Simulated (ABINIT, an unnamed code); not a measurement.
# MoP (P-6m2): phonons by linear response, part 3 of 4

Aim: the phonon dispersion of MoP (P-6m2), checked by a second program.

ABINIT 10.8.3; DFT PBE, scalar-relativistic, plane waves, PseudoDojo norm-conserving pseudopotentials.

So far. Step 4 (Self-consistent run for the response): The cell stands at -0.41 GPa: the relaxation ran with a smoothed and higher cutoff and on another k mesh. Step 5 (Linear response at Γ): The acoustic modes at Γ come out as far as 4.2 cm⁻¹ from zero, where they should vanish, a small numerical error. The relaxed cell has a = 3.243, c = 3.195 Å (conventional setting).

## Step 7: Dispersion

anaddb transforms the dynamical matrices to force constants and back along the path; points of the mesh come back as solved, but for the sum rule and, in polar crystals, the LO-TO term at Γ; the rest is interpolation.

Input file anaddb.abi:

```
ddb_filepath "all_DDB"
output_file "anaddb.abo"
outdata_prefix "anaddb"
ifcflag 1
ngqpt 2 2 2
nqshft 1
q1shft 0.0 0.0 0.0
asr 1
chneut 0
dipdip 0
dipquad 0
quadquad 0
enunit 0
eivec 0
nph1l 93
qph1l 
    0.0 0.0 0.0 1.0
    0.05 0.0 0.0 1.0
    0.1 0.0 0.0 1.0
    0.15 0.0 0.0 1.0
    0.2 0.0 0.0 1.0
    0.25 0.0 0.0 1.0
    0.3 0.0 0.0 1.0
    0.35 0.0 0.0 1.0
    0.4 0.0 0.0 1.0
    0.45 0.0 0.0 1.0
    0.5 0.0 0.0 1.0
    0.48333333 0.03333333 0.0 1.0
    0.46666667 0.06666667 0.0 1.0
    0.45 0.1 0.0 1.0
    0.43333333 0.13333333 0.0 1.0
    0.41666667 0.16666667 0.0 1.0
    0.4 0.2 0.0 1.0
    0.38333333 0.23333333 0.0 1.0
    0.36666667 0.26666667 0.0 1.0
    0.35 0.3 0.0 1.0
    0.33333333 0.33333333 0.0 1.0
    0.3 0.3 0.0 1.0
    0.26666667 0.26666667 0.0 1.0
    0.23333333 0.23333333 0.0 1.0
    0.2 0.2 0.0 1.0
    0.16666667 0.16666667 0.0 1.0
    0.13333333 0.13333333 0.0 1.0
    0.1 0.1 0.0 1.0
    0.06666667 0.06666667 0.0 1.0
    0.03333333 0.03333333 0.0 1.0
    0.0 0.0 0.0 1.0
    0.0 0.0 0.05 1.0
    0.0 0.0 0.1 1.0
    0.0 0.0 0.15 1.0
    0.0 0.0 0.2 1.0
    0.0 0.0 0.25 1.0
    0.0 0.0 0.3 1.0
    0.0 0.0 0.35 1.0
    0.0 0.0 0.4 1.0
    0.0 0.0 0.45 1.0
    0.0 0.0 0.5 1.0
    0.05 0.0 0.5 1.0
    0.1 0.0 0.5 1.0
    0.15 0.0 0.5 1.0
    0.2 0.0 0.5 1.0
    0.25 0.0 0.5 1.0
    0.3 0.0 0.5 1.0
    0.35 0.0 0.5 1.0
    0.4 0.0 0.5 1.0
    0.45 0.0 0.5 1.0
    0.5 0.0 0.5 1.0
    0.48333333 0.03333333 0.5 1.0
    0.46666667 0.06666667 0.5 1.0
    0.45 0.1 0.5 1.0
    0.43333333 0.13333333 0.5 1.0
    0.41666667 0.16666667 0.5 1.0
    0.4 0.2 0.5 1.0
    0.38333333 0.23333333 0.5 1.0
    0.36666667 0.26666667 0.5 1.0
    0.35 0.3 0.5 1.0
    0.33333333 0.33333333 0.5 1.0
    0.3 0.3 0.5 1.0
    0.26666667 0.26666667 0.5 1.0
    0.23333333 0.23333333 0.5 1.0
    0.2 0.2 0.5 1.0
    0.16666667 0.16666667 0.5 1.0
    0.13333333 0.13333333 0.5 1.0
    0.1 0.1 0.5 1.0
    0.06666667 0.06666667 0.5 1.0
    0.03333333 0.03333333 0.5 1.0
    0.0 0.0 0.5 1.0
    0.5 0.0 0.5 1.0
    0.5 0.0 0.45 1.0
    0.5 0.0 0.4 1.0
    0.5 0.0 0.35 1.0
    0.5 0.0 0.3 1.0
    0.5 0.0 0.25 1.0
    0.5 0.0 0.2 1.0
    0.5 0.0 0.15 1.0
    0.5 0.0 0.1 1.0
    0.5 0.0 0.05 1.0
    0.5 0.0 0.0 1.0
    0.33333333 0.33333333 0.5 1.0
    0.33333333 0.33333333 0.45 1.0
    0.33333333 0.33333333 0.4 1.0
    0.33333333 0.33333333 0.35 1.0
    0.33333333 0.33333333 0.3 1.0
    0.33333333 0.33333333 0.25 1.0
    0.33333333 0.33333333 0.2 1.0
    0.33333333 0.33333333 0.15 1.0
    0.33333333 0.33333333 0.1 1.0
    0.33333333 0.33333333 0.05 1.0
    0.33333333 0.33333333 0.0 1.0
```

Input file mrgddb.in:

```
all_DDB
merged
4
dfpt_gammao_DDB
dfpt_qo_DS1_DDB
dfpt_qo_DS2_DDB
dfpt_qo_DS3_DDB
```

Run with:

```sh
> mrgddb < mrgddb.in > mrgddb.log
> OMP_NUM_THREADS=1 anaddb anaddb.abi > anaddb.log
```

anaddb.abo, the main output file:

```text
[banners, grids, parts of the stress and lines that vanish by symmetry left out]
-outvars_anaddb: echo values of input variables ----------------------

 Flags :
[...]
Phonon wavevector (reduced coordinates) :  0.00000  0.00000  0.00000
 Phonon energies in Hartree :
[...]
Phonon frequencies in cm-1    :
-  0.000000E+00  0.000000E+00  0.000000E+00  3.883709E+02  3.993689E+02
-  3.993689E+02
[...]
Phonon wavevector (reduced coordinates) :  0.05000  0.00000  0.00000
 Phonon energies in Hartree :
[...]
Phonon frequencies in cm-1    :
-  1.845603E+01  2.797771E+01  3.654764E+01  3.875061E+02  3.987749E+02
-  4.000579E+02
[...]
Phonon wavevector (reduced coordinates) :  0.10000  0.00000  0.00000
 Phonon energies in Hartree :
[...]
Phonon frequencies in cm-1    :
-  3.655390E+01  5.550479E+01  7.205511E+01  3.849511E+02  3.970370E+02
-  4.020760E+02
[...]
Phonon wavevector (reduced coordinates) :  0.15000  0.00000  0.00000
 Phonon energies in Hartree :
[...]
Phonon frequencies in cm-1    :
-  5.393131E+01  8.212969E+01  1.055257E+02  3.808255E+02  3.942873E+02
-  4.052764E+02
[...]
Phonon wavevector (reduced coordinates) :  0.20000  0.00000  0.00000
 Phonon energies in Hartree :
[...]
Phonon frequencies in cm-1    :
-  7.021733E+01  1.073937E+02  1.360509E+02  3.753353E+02  3.907431E+02
-  4.094143E+02
[...]
Phonon wavevector (reduced coordinates) :  0.25000  0.00000  0.00000
 Phonon energies in Hartree :
[...]
Phonon frequencies in cm-1    :
-  8.502810E+01  1.308128E+02  1.628555E+02  3.687869E+02  3.867014E+02
-  4.141489E+02
  Phonon wavevector (reduced coordinates) :  0.30000  0.00000  0.00000
 Phonon energies in Hartree :
[...]
Phonon frequencies in cm-1    :
-  9.796501E+01  1.518411E+02  1.853346E+02  3.616155E+02  3.825280E+02
-  4.190508E+02
  Phonon wavevector (reduced coordinates) :  0.35000  0.00000  0.00000
 Phonon energies in Hartree :
[...]
Phonon frequencies in cm-1    :
-  1.086202E+02  1.698107E+02  2.030726E+02  3.544326E+02  3.786371E+02
-  4.236263E+02
  Phonon wavevector (reduced coordinates) :  0.40000  0.00000  0.00000
 Phonon energies in Hartree :
[...]
Phonon frequencies in cm-1    :
-  1.165963E+02  1.838656E+02  2.158307E+02  3.480759E+02  3.754547E+02
-  4.273668E+02
  Phonon wavevector (reduced coordinates) :  0.45000  0.00000  0.00000
 Phonon energies in Hartree :
[...]
Phonon frequencies in cm-1    :
-  1.215457E+02  1.929692E+02  2.235041E+02  3.435850E+02  3.733633E+02
-  4.298211E+02
  Phonon wavevector (reduced coordinates) :  0.50000  0.00000  0.00000
 Phonon energies in Hartree :
[...]
Phonon frequencies in cm-1    :
-  1.232249E+02  1.961449E+02  2.260630E+02  3.419455E+02  3.726333E+02
-  4.306766E+02
  Phonon wavevector (reduced coordinates) :  0.48333  0.03333  0.00000
 Phonon energies in Hartree :
[...]
Phonon frequencies in cm-1    :
-  1.247648E+02  1.964092E+02  2.260085E+02  3.418120E+02  3.728831E+02
-  4.302721E+02
  Phonon wavevector (reduced coordinates) :  0.46667  0.06667  0.00000
 Phonon energies in Hartree :
[...]
Phonon frequencies in cm-1    :
-  1.291537E+02  1.971853E+02  2.258481E+02  3.414181E+02  3.736237E+02
-  4.290800E+02
  Phonon wavevector (reduced coordinates) :  0.45000  0.10000  0.00000
 Phonon energies in Hartree :
[...]
Phonon frequencies in cm-1    :
-  1.357762E+02  1.984233E+02  2.255927E+02  3.407844E+02  3.748286E+02
-  4.271655E+02
[...]
Phonon wavevector (reduced coordinates) :  0.10000  0.00000  0.50000
 Phonon energies in Hartree :
[...]
Phonon frequencies in cm-1    :
-  1.935385E+02  1.958617E+02  2.609748E+02  2.995187E+02  3.119965E+02
-  4.309787E+02
  Phonon wavevector (reduced coordinates) :  0.15000  0.00000  0.50000
 Phonon energies in Hartree :
[...]
Phonon frequencies in cm-1    :
-  1.925696E+02  1.978418E+02  2.541329E+02  3.047417E+02  3.250637E+02
-  4.271067E+02
  Phonon wavevector (reduced coordinates) :  0.20000  0.00000  0.50000
 Phonon energies in Hartree :
[...]
Phonon frequencies in cm-1    :
-  1.908917E+02  2.003089E+02  2.485484E+02  3.111981E+02  3.384114E+02
-  4.223807E+02
  Phonon wavevector (reduced coordinates) :  0.25000  0.00000  0.50000
 Phonon energies in Hartree :
[...]
Phonon frequencies in cm-1    :
-  1.883791E+02  2.030088E+02  2.442736E+02  3.182021E+02  3.511895E+02
-  4.173667E+02
  Phonon wavevector (reduced coordinates) :  0.30000  0.00000  0.50000
 Phonon energies in Hartree :
[...]
Phonon frequencies in cm-1    :
-  1.851057E+02  2.056732E+02  2.411693E+02  3.250553E+02  3.626927E+02
-  4.126186E+02
  Phonon wavevector (reduced coordinates) :  0.35000  0.00000  0.50000
 Phonon energies in Hartree :
[...]
Phonon frequencies in cm-1    :
-  1.814284E+02  2.080475E+02  2.390370E+02  3.311159E+02  3.723152E+02
-  4.085877E+02
[...]
Phonon wavevector (reduced coordinates) :  0.33333  0.33333  0.05000
 Phonon energies in Hartree :
[...]
Phonon frequencies in cm-1    :
-  1.786813E+02  2.101829E+02  2.220195E+02  3.373557E+02  3.864018E+02
-  4.089468E+02
  Phonon wavevector (reduced coordinates) :  0.33333  0.33333  0.00000
 Phonon energies in Hartree :
[...]
Phonon frequencies in cm-1    :
-  1.778790E+02  2.091244E+02  2.242818E+02  3.350186E+02  3.866372E+02
-  4.100606E+02
-
```

This step gave:

```
lowest frequency on the path : 0 cm⁻¹
```

Anaddb. Phonon branches along the path, in cm⁻¹:

```tsv
point	branch 1	branch 2	branch 3	branch 4	branch 5	branch 6
Γ	0	0	0	388	399	399
halfway	85	131	163	369	387	414
M	123	196	226	342	373	431
halfway	152	202	225	339	378	422
K	178	209	224	335	387	410
halfway	108	148	176	363	386	414
Γ	0	0	0	388	399	399
halfway	112	112	193	360	360	412
A	194	194	273	295	295	434
halfway	188	203	244	318	351	417
L	175	212	237	340	386	403
halfway	168	217	234	347	386	401
H	161	221	232	354	387	399
halfway	184	207	241	326	359	413
A	194	194	273	295	295	434
jump to L	175	212	237	340	386	403
halfway	168	190	232	359	374	406
M	123	196	226	342	373	431
jump to H	161	221	232	354	387	399
halfway	188	196	226	372	384	385
K	178	209	224	335	387	410
```

The phonon branches as a text plot (rows in cm⁻¹):

```
    425 |    ******   *        *******           ****    **
    407 |****      *** ***** **       ***********    * **      **
    389 |****     ************          *******      ***   ******
    371 |  *******     ***    *       **       *        *** ***
    353 |    **       *        *     *    ***** **    ** * *
    335 |      *******              * ****     *  *  *    *    **
    317 |                       *  ***          ****
    299 |                        ***               **
    281 |                                           *
    262 |                       ****               *
    244 |                           ******     ****  ***
    226 |      *******         *          *****         ******* *
    208 |    **  ******             *******    ****  *      ** **
    190 |     ***     *          ******         ***** *****   **
    172 |    *     **  *        *      *****  **     **     **  *
    154 |   *     *  ****     *             **          *  *
    136 |  **    *             *                         *
    118 |     ***       **   *                            *
    100 |  * *         * *
     81 |   *           * *   *
     63 | **             **  *
     45 |**               * *
     27 |*                  *
      9 |                  *
         Γ     M   K       Γ     A      L   H      A|L   M|H    K
```

All branches are real along the path.

## Step 8: Density of states

Sums over the zone need many more wavevectors than were solved, so the interpolation is sampled on a dense mesh.

Input file anaddb.abi:

```
ddb_filepath "all_DDB"
output_file "anaddb.abo"
outdata_prefix "anaddb"
ifcflag 1
ngqpt 2 2 2
nqshft 1
q1shft 0.0 0.0 0.0
asr 1
chneut 0
dipdip 0
dipquad 0
quadquad 0
prtdos 2
ng2qpt 16 16 14
dosdeltae 4.5563e-06
ntemper 11
temperinc 100.0
tempermin 0.0
```

Run with:

```sh
> OMP_NUM_THREADS=1 anaddb anaddb.abi > anaddb.log
```

anaddb.abo, the main output file:

```text
-outvars_anaddb: echo values of input variables ----------------------

 Flags :
     ifcflag         1
 Miscellaneous information :
         asr         1
      chneut         0
 Interatomic Force Constants Inputs :
      dipdip         0
     dipquad         0
    quadquad         0
      ifcana         0
      ifcout         0
 Description of grid 1 :
        brav         1
       ngqpt         2         2         2
      nqshft         1
      q1shft
                     0.00000000E+00  0.00000000E+00  0.00000000E+00
 Phonon DOS information :
   dosdeltae  4.55630000E-06
    dossmear  4.55633525E-06
 Description of grid 2 (Fourier interp. or BZ sampling):
      ng2qpt        16        16        14
      ngrids         4
      q2shft         0.00000000E+00  0.00000000E+00  0.00000000E+00

================================================================================

 read the DDB information and perform some checks

  ==== Info on the Cryst% object ====
 Real(R)+Recip(G) space primitive vectors, cartesian coordinates (Bohr,Bohr^-1):
 R(1)=  6.1289669  0.0000000  0.0000000  G(1)=  0.1631596  0.0942003  0.0000000
 R(2)= -3.0644834  5.3078410  0.0000000  G(2)=  0.0000000  0.1884005  0.0000000
 R(3)=  0.0000000  0.0000000  6.0384326  G(3)=  0.0000000  0.0000000  0.1656059
 Unit cell volume ucvol=  1.9643976E+02 bohr^3
 Angles (23,13,12)=  9.00000000E+01  9.00000000E+01  1.20000000E+02 degrees
 Time-reversal symmetry is present
 Reduced atomic positions [iatom, xred, symbol]:
    1)    0.0000000  0.0000000  0.0000000  Mo
    2)    0.3333333  0.6666667  0.5000000   P

 DDB file with 4 blocks has been read.

================================================================================

 Calculation of the interatomic forces

       Homogeneous q point set in the B.Z.
 Grid q points  :        8
  1)   0.00000000E+00  0.00000000E+00  0.00000000E+00
  2)   5.00000000E-01  0.00000000E+00  0.00000000E+00
  3)   0.00000000E+00  5.00000000E-01  0.00000000E+00
  4)   5.00000000E-01  5.00000000E-01  0.00000000E+00
  5)   0.00000000E+00  0.00000000E+00  5.00000000E-01
  6)   5.00000000E-01  0.00000000E+00  5.00000000E-01
  7)   0.00000000E+00  5.00000000E-01  5.00000000E-01
  8)   5.00000000E-01  5.00000000E-01  5.00000000E-01

 The interatomic forces have been obtained

================================================================================

 Calculation of phonon density of states

 Average speed of sound partial sums:     0.2139352931E-02 (at units)
-                                   =           4.6802 [km/s]

 Debye frequency from partial sums:     0.1434463917E-02 (Ha)
-                                 =     0.9438319170E+01 (THz)
-Debye temperature from partial sums:     0.4529678790E+03 (K)

 Average speed of sound:     0.2074691988E-02 (at units)
-                      =           4.5388 [km/s]

 Debye frequency from DOS:     0.1391107915E-02 (Ha)
-                        =     0.9153050382E+01 (THz)
-Debye temperature from DOS:     0.4392771364E+03 (K)

-
```

Numbers from this step:

- share of modes beyond 3i cm⁻¹ on the dense interpolated mesh: 0

The phonon density of states has structure finer than the step of the table below, so its rows give means over 20 cm⁻¹, whole bins alone (the curve runs from -30 to 462 cm⁻¹). Peaks (cm⁻¹: height): 174.0: 0.0474, 222.0: 0.0299, 237.0: 0.0428, 363.0: 0.0430, 378.0: 0.0532, 402.0: 0.0595.

Tetrahedra. Phonon density of states against wavenumber; means over each step:

```tsv
wavenumber (cm⁻¹)	phonon density of states (1/cm⁻¹/cell)
0	4.3e-6
20	1.0e-4
40	5.6e-4
60	0.00137
80	0.00261
100	0.00451
120	0.00794
140	0.0120
160	0.0202
180	0.0330
200	0.0236
220	0.0189
240	0.0232
260	0.00180
280	5.3e-6
300	8.5e-4
320	0.00429
340	0.0181
360	0.0345
380	0.0411
400	0.0325
420	0.0182
440	3.9e-4
```

[end of part 3 of 4]

[Host names and launcher messages were left out of these logs when they were recorded.]

[Logs are printed without paths, hosts, clocks, repeated set-up lines and the standing remarks that a program may print on its own settings, such as how far it seeks lower states.]

[Hosts, paths, dates, database ids (printed as entryN), source tags and the programs' standing remarks are cut or masked in the printed files.]
